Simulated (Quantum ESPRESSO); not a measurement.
# NaI (Fm-3m): a volume series of phonon spectra, part 4 of 9

Wanted: mode Grüneisen parameters of NaI and a free-energy fit over volumes.

Measurements to reproduce:
- volume expansion coefficient 135 1e-6/K near room temperature (given in “Descriptors for thermal expansion in solids”, 2017, arXiv:1701.03966)

Quantum ESPRESSO 7.5; DFT PBE+D3(BJ), scalar-relativistic, plane waves, GBRV ultrasoft pseudopotentials.

So far. Step 3 (Finding the static equilibrium): After the last step pw.x solved the final cell once more on a basis chosen for it, which moves the energy without moving the atoms. Step 4 (Ground state at this cell): On a basis chosen for the relaxed cell the pressure is -0.002 GPa, small enough for phonons.

### 6. Zone-centre response

In a polar crystal the Born charges and ε∞ give the long-range dipole term that a finite supercell misses.

The input, ph.in:

```
phonons
&inputph
   prefix = 'x'
   outdir = './tmp'
   fildyn = 'x.dyn'
   tr2_ph = 1.0d-18
   epsil = .true.
/
0.000000000 0.000000000 0.000000000
```

The input, scf.in:

```
&control
   calculation = 'scf'
   prefix = 'x'
   outdir = './tmp'
   pseudo_dir = './pseudo'
   tprnfor = .true.
   tstress = .true.
/
&system
   ibrav = 0
   nat = 2
   ntyp = 2
   ecutwfc = 45.0
   ecutrho = 270.0
   occupations = 'fixed'
   nbnd = 10
   vdw_corr = 'grimme-d3'
   dftd3_version = 4
   dftd3_threebody = .false.
/
&electrons
   conv_thr = 1.0d-12
   mixing_beta = 0.7
   electron_maxstep = 100
/
ATOMIC_SPECIES
 Na     22.9898  Na.upf
 I     126.9045  I.upf
CELL_PARAMETERS angstrom
     0.000000000    3.182552446    3.182552446
     3.182552446    0.000000000    3.182552446
     3.182552446    3.182552446    0.000000000
ATOMIC_POSITIONS crystal
 Na     0.000000000   0.000000000   0.000000000
 I      0.500000000   0.500000000   0.500000000
K_POINTS automatic
 6 6 6 0 0 0
```

Command:

```console
$ OMP_NUM_THREADS=1 mpirun -n 8 ph.x -nk 8 -in ph.in > ph.out
```

The log of the run:

```text
[banner, memory and clock lines left out]
Program PHONON v.7.5

     ./tmp/x.save/

     IMPORTANT: XC functional enforced from input :
     Exchange-correlation= PBE
                           (   1   4   3   4   0   0   0)
     Any further DFT definition will be discarded
     Please, verify this is what you really want

     G-vector sticks info

     Check: negative core charge=   -0.000002
     Reading collected, re-writing distributed wavefunctions in ./tmp/

     Number and degeneracy of irreps per q-point
       N         xq(1)         xq(2)         xq(3)   N irreps
       1   0.000000000   0.000000000   0.000000000       2
        3   3

     Calculation of q =    0.0000000   0.0000000   0.0000000

     phonons

     bravais-lattice index     =            0
     lattice parameter (alat)  =       8.5053  a.u.
     unit-cell volume          =     435.0642 (a.u.)^3
     number of atoms/cell      =            2
     number of atomic types    =            2
     kinetic-energy cut-off    =      45.0000  Ry
     charge density cut-off    =     270.0000  Ry
     convergence threshold     =      1.0E-18
     beta                      =       0.7000
     number of iterations used =            4
     Exchange-correlation= PBE
                           (   1   4   3   4   0   0   0)

     celldm(1)=    8.50530  celldm(2)=    0.00000  celldm(3)=    0.00000
     celldm(4)=    0.00000  celldm(5)=    0.00000  celldm(6)=    0.00000

     crystal axes: (cart. coord. in units of alat)
               a(1) = (  0.0000  0.7071  0.7071 )
               a(2) = (  0.7071  0.0000  0.7071 )
               a(3) = (  0.7071  0.7071  0.0000 )

     reciprocal axes: (cart. coord. in units 2 pi/alat)
               b(1) = ( -0.7071  0.7071  0.7071 )
               b(2) = (  0.7071 -0.7071  0.7071 )
               b(3) = (  0.7071  0.7071 -0.7071 )

     Atoms inside the unit cell:

     Cartesian axes

     site n.  atom      mass           positions (alat units)
        1  Na     22.9898   tau(    1) = (    0.00000    0.00000    0.00000  )
        2  I     126.9045   tau(    2) = (    0.70711    0.70711    0.70711  )

     Computing dynamical matrix for
                    q = (   0.0000000   0.0000000   0.0000000 )

     49 Sym.Ops. (with q -> -q+G )

     G cutoff =  494.7467  (  32647 G-vectors)     FFT grid: ( 45, 45, 45)
     G cutoff =  329.8311  (  17837 G-vectors)  smooth grid: ( 40, 40, 40)
     number of k points=    16
                       cart. coord. in units 2pi/alat
        k(    1) = (   0.0000000   0.0000000   0.0000000), wk =   0.0092593
        k(    2) = (   0.1178511   0.1178511  -0.1178511), wk =   0.0740741
        k(    3) = (   0.2357023   0.2357023  -0.2357023), wk =   0.0740741
        k(    4) = (  -0.3535534  -0.3535534   0.3535534), wk =   0.0370370
        k(    5) = (   0.2357023   0.0000000  -0.0000000), wk =   0.0555556
        k(    6) = (   0.3535534   0.1178511  -0.1178511), wk =   0.2222222
        k(    7) = (  -0.2357023  -0.4714045   0.4714045), wk =   0.2222222
        k(    8) = (  -0.1178511  -0.3535534   0.3535534), wk =   0.2222222
        k(    9) = (   0.0000000  -0.2357023   0.2357023), wk =   0.1111111
        k(   10) = (   0.4714045   0.0000000  -0.0000000), wk =   0.0555556
        k(   11) = (  -0.1178511  -0.5892557   0.5892557), wk =   0.2222222
        k(   12) = (  -0.0000000  -0.4714045   0.4714045), wk =   0.1111111
        k(   13) = (  -0.7071068   0.0000000   0.0000000), wk =   0.0277778
        k(   14) = (  -0.2357023  -0.4714045   0.7071068), wk =   0.2222222
        k(   15) = (  -0.1178511  -0.3535534   0.5892557), wk =   0.2222222
        k(   16) = (  -0.7071068   0.2357023   0.0000000), wk =   0.1111111

     PseudoPot. # 1 for Na read from file:
     ./pseudo/Na.upf
     Pseudo is Ultrasoft, Zval =  9.0
     Using radial grid of  819 points,  5 beta functions with:
                l(1) =   0
                l(2) =   0
                l(3) =   1
                l(4) =   1
                l(5) =   2
     Q(r) pseudized with  8 coefficients,  rinner =    1.250   1.250   1.250
                                                       1.250   1.250

     PseudoPot. # 2 for I  read from file:
     ./pseudo/I.upf
     Pseudo is Ultrasoft + core correction, Zval =  7.0
     Using radial grid of  893 points,  6 beta functions with:
                l(1) =   0
                l(2) =   0
                l(3) =   1
                l(4) =   1
                l(5) =   2
                l(6) =   2
     Q(r) pseudized with  8 coefficients,  rinner =    1.500   1.500   1.500
                                                       1.500   1.500

     Mode symmetry, O_h (m-3m)  point group:

     Electric field:
     Dielectric constant
     Born effective charges as d Force / d E

     Atomic displacements:
     There are    2 irreducible representations

     Representation     1      3 modes -  To be done

     Representation     2      3 modes -  To be done

     Alpha used in Ewald sum =   2.7000

     Reading Grimme-D3 Hessian from file: ./tmp/x.hess

     Number of cells replicated along each semiaxis:   14  14  14
     Number of cells in the supercell:     24389
     Number of atoms in the supercell:     48778
     Hessian allocation dimension:    878004

     Grimme-D3 Hessian read

     Computing dynamical matrix for q:     0.000000    0.000000    0.000000

     Writing Hessian on file dynamical.false.dat

     Dynamical matrix computed

     Electric Fields Calculation

      thresh= 1.000E-02 alpha_mix =  0.700 |ddv_scf|^2 =  2.100E-07

      thresh= 4.582E-05 alpha_mix =  0.700 |ddv_scf|^2 =  1.911E-08

      thresh= 1.383E-05 alpha_mix =  0.700 |ddv_scf|^2 =  1.189E-09

      thresh= 3.449E-06 alpha_mix =  0.700 |ddv_scf|^2 =  1.618E-12

      thresh= 1.272E-07 alpha_mix =  0.700 |ddv_scf|^2 =  7.307E-15

      thresh= 8.548E-09 alpha_mix =  0.700 |ddv_scf|^2 =  2.766E-16

      thresh= 1.663E-09 alpha_mix =  0.700 |ddv_scf|^2 =  3.112E-18

      thresh= 1.764E-10 alpha_mix =  0.700 |ddv_scf|^2 =  4.102E-20

     End of electric fields calculation

          Dielectric constant in cartesian axis

          (       3.494356585      -0.000000000       0.000000000 )
          (      -0.000000000       3.494356585       0.000000000 )
          (       0.000000000       0.000000000       3.494356585 )

          Effective charges (d Force / dE) in cartesian axis without acoustic sum rule applied (asr)

           atom    1  Na    Mean Z*:        1.18208
      Ex  (        1.18208       -0.00000       -0.00000 )
      Ey  (       -0.00000        1.18208        0.00000 )
      Ez  (       -0.00000        0.00000        1.18208 )
           atom    2  I     Mean Z*:       -1.19173
      Ex  (       -1.19173        0.00000        0.00000 )
      Ey  (       -0.00000       -1.19173        0.00000 )
      Ez  (        0.00000        0.00000       -1.19173 )

          Effective charges Sum: Mean:       -0.00965
             -0.00965       -0.00000        0.00000
             -0.00000       -0.00965        0.00000
              0.00000        0.00000       -0.00965

          Effective charges (d Force / dE) in cartesian axis with asr applied:
           atom    1  Na    Mean Z*:        1.18691
      E*x (        1.18691       -0.00000       -0.00000 )
      E*y (       -0.00000        1.18691       -0.00000 )
      E*z (       -0.00000       -0.00000        1.18691 )
           atom    2  I     Mean Z*:       -1.18691
      E*x (       -1.18691        0.00000        0.00000 )
      E*y (        0.00000       -1.18691        0.00000 )
      E*z (        0.00000        0.00000       -1.18691 )

     Representation #   1 modes #   1   2   3

     Self-consistent Calculation

      thresh= 1.000E-02 alpha_mix =  0.700 |ddv_scf|^2 =  5.130E-08

      thresh= 2.265E-05 alpha_mix =  0.700 |ddv_scf|^2 =  3.149E-09

      thresh= 5.611E-06 alpha_mix =  0.700 |ddv_scf|^2 =  2.360E-10

      thresh= 1.536E-06 alpha_mix =  0.700 |ddv_scf|^2 =  3.020E-12

      thresh= 1.738E-07 alpha_mix =  0.700 |ddv_scf|^2 =  2.150E-14

      thresh= 1.466E-08 alpha_mix =  0.700 |ddv_scf|^2 =  1.534E-16

      thresh= 1.239E-09 alpha_mix =  0.700 |ddv_scf|^2 =  1.111E-17

      thresh= 3.334E-10 alpha_mix =  0.700 |ddv_scf|^2 =  5.266E-20

     End of self-consistent calculation

     Convergence has been achieved

     Representation #   2 modes #   4   5   6

     Self-consistent Calculation

      thresh= 1.000E-02 alpha_mix =  0.700 |ddv_scf|^2 =  7.296E-07

      thresh= 8.542E-05 alpha_mix =  0.700 |ddv_scf|^2 =  1.375E-08

      thresh= 1.173E-05 alpha_mix =  0.700 |ddv_scf|^2 =  9.291E-10

      thresh= 3.048E-06 alpha_mix =  0.700 |ddv_scf|^2 =  5.711E-11

      thresh= 7.557E-07 alpha_mix =  0.700 |ddv_scf|^2 =  4.669E-13

      thresh= 6.833E-08 alpha_mix =  0.700 |ddv_scf|^2 =  9.445E-16

      thresh= 3.073E-09 alpha_mix =  0.700 |ddv_scf|^2 =  1.034E-16

      thresh= 1.017E-09 alpha_mix =  0.700 |ddv_scf|^2 =  5.362E-19

     End of self-consistent calculation

     Convergence has been achieved

     Number of q in the star =    1
     List of q in the star:
          1   0.000000000   0.000000000   0.000000000

          Dielectric constant in cartesian axis

          (       3.494356585      -0.000000000       0.000000000 )
          (      -0.000000000       3.494356585       0.000000000 )
          (       0.000000000       0.000000000       3.494356585 )

          Effective charges (d Force / dE) in cartesian axis without acoustic sum rule applied (asr)

           atom    1  Na    Mean Z*:        1.18208
      Ex  (        1.18208       -0.00000       -0.00000 )
      Ey  (       -0.00000        1.18208        0.00000 )
      Ez  (       -0.00000        0.00000        1.18208 )
           atom    2  I     Mean Z*:       -1.19173
      Ex  (       -1.19173        0.00000        0.00000 )
      Ey  (       -0.00000       -1.19173        0.00000 )
      Ez  (        0.00000        0.00000       -1.19173 )

          Effective charges Sum: Mean:       -0.00965
             -0.00965       -0.00000        0.00000
             -0.00000       -0.00965        0.00000
              0.00000        0.00000       -0.00965

          Effective charges (d Force / dE) in cartesian axis with asr applied:
           atom    1  Na    Mean Z*:        1.18691
      E*x (        1.18691       -0.00000       -0.00000 )
      E*y (       -0.00000        1.18691       -0.00000 )
      E*z (       -0.00000       -0.00000        1.18691 )
           atom    2  I     Mean Z*:       -1.18691
      E*x (       -1.18691        0.00000        0.00000 )
      E*y (        0.00000       -1.18691        0.00000 )
      E*z (        0.00000        0.00000       -1.18691 )

     Diagonalizing the dynamical matrix

     q = (    0.000000000   0.000000000   0.000000000 )

 **************************************************************************
     freq (    1) =       0.087213 [THz] =       2.909121 [cm-1]
     freq (    2) =       0.087213 [THz] =       2.909121 [cm-1]
     freq (    3) =       0.087213 [THz] =       2.909121 [cm-1]
     freq (    4) =       3.841346 [THz] =     128.133525 [cm-1]
     freq (    5) =       3.841346 [THz] =     128.133525 [cm-1]
     freq (    6) =       3.841346 [THz] =     128.133525 [cm-1]
 **************************************************************************

     Mode symmetry, O_h (m-3m)  point group:

     freq (   1-   3) =          2.9  [cm-1]   --> T_1u G_15  G_4- I
     freq (   4-   6) =        128.1  [cm-1]   --> T_1u G_15  G_4- I
```

The job ended after 51 s (8 MPI ranks of Arm Neoverse V1, shared host).

Numbers from this step:

* Γ frequencies: 2.91, 2.91, 2.91, 128.1, 128.1, 128.1 cm⁻¹ (negative: imaginary)
* Γ symmetry: T_1u G_15 G_4- I, T_1u G_15 G_4- I, T_1u G_15 G_4- I, T_1u G_15 G_4- I, T_1u G_15 G_4- I, T_1u G_15 G_4- I

ε∞:

```
3.49 0.00 0.00
0.00 3.49 0.00
0.00 0.00 3.49
```

Born charge (rows field, columns displacement), before the sum rule (e), principal values of the symmetric part by kind of site:

| atom | atoms with these values | low | middle | high | mean |
| --- | --- | --- | --- | --- | --- |
| Na1 | 1 | 1.18 | 1.18 | 1.18 | 1.18 |
| I2 | 1 | -1.19 | -1.19 | -1.19 | -1.19 |

In full for Na1:

```
1.18 0.00 0.00
0.00 1.18 0.00
0.00 0.00 1.18
```

The Born charges sum to zero within 0.0096 e; the rest is removed before use. Acoustic frequencies in this log differ from zero by the error of the sum rule, which ph.x does not impose.

(Continued in part 5 of 9.)

[Logs are printed without paths, hosts, clocks, repeated set-up lines and the standing remarks that a program may print on its own settings, such as how far it seeks lower states.]

[Hosts, paths, dates, database ids (printed as entryN), source tags and the programs' standing remarks are cut or masked in the printed files.]

[A step with changed settings may run another functional than the one named; its input shows which.]

[Pressures of single members of a volume series are the stress at the run's cutoff; with an incomplete basis they can lie off −dE/dV of the same runs, and they are not shown converged.]
